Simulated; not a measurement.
Consider EuNi2Ge2, space group I4/mmm.

```yaml
crystal:
  lattice:
    - [-2.05315, 2.05315, 5.02463]
    - [2.05315, -2.05315, 5.02463]
    - [2.05315, 2.05315, -5.02463]
  atoms:
    - { symbol: Eu, position: [0.00000, 0.00000, 0.00000] }
    - { symbol: Ni, position: [0.25000, 0.75000, 0.50000] }
    - { symbol: Ni, position: [0.75000, 0.25000, 0.50000] }
    - { symbol: Ge, position: [0.63527, 0.63527, 0.00000] }
    - { symbol: Ge, position: [0.36473, 0.36473, 0.00000] }
```

Level of theory: LDA with U = 3.6 eV on Eu f; plane-wave spin-polarised DFT, collinear, default PAW files, self-consistent single point. Settings: cutoff 420 eV, 12×12×12 k-mesh, Fermi-Dirac occupations, smearing width 0.1 eV, initial order ferro +++, supercell matrix ([1, 0, 0], [0, 1, 0], [0, 0, 1]), starting moments 7 1 1 0 0 μB. The run is spin-polarised. Functional: LDA with U = 3.6 eV on Eu f. The cell is a computed entry of a database, at its computed volume; whether it is the phase that this substance takes at low temperature was not checked, so the results belong to this structure alone. The 4f shell is half filled, so it carries no orbital moment to first order.

Question: Predict the site moment.

By Hund's rule a half-filled 4f shell holds seven parallel spins, so Eu carries about 7 μB. The site moments add up to 6.85 μB, near the cell's 7.08 μB; the rest lies between the atoms. Symmetry leaves 3 kinds of site among the 5 atoms, and equivalent atoms carry values of equal size. Of the site moment by atom, the largest in size is 6.81 μB, on Eu1.

Site moment by atom:

| atom | site moment (μB) |
| --- | --- |
| Eu1 | 6.81 |
| Ni2 | 0.02 |
| Ni3 | 0.02 |
| Ge4 | 0.00 |
| Ge5 | 0.00 |

Cost of the run (SCF, LDA+U, spin-polarised, EuNi2Ge2, 5 atoms, k-mesh 12×12×12, cutoff 420 eV): 98 s of wall time on 4 threads of Arm Neoverse V1, shared host.

[Logs and program files are shortened in this print: banners, set-up blocks, solver, clock and traceback lines can be left out without a mark of their own.]

[Logs are printed without paths, hosts, clocks, repeated set-up lines and the standing remarks that a program may print on its own settings, such as how far it seeks lower states.]

[Hosts, paths, dates, database ids (printed as entryN), source tags and the programs' standing remarks are cut or masked in the printed files.]

[Where a cell is said to come from a database of computed structures, the database is the Materials Project.]
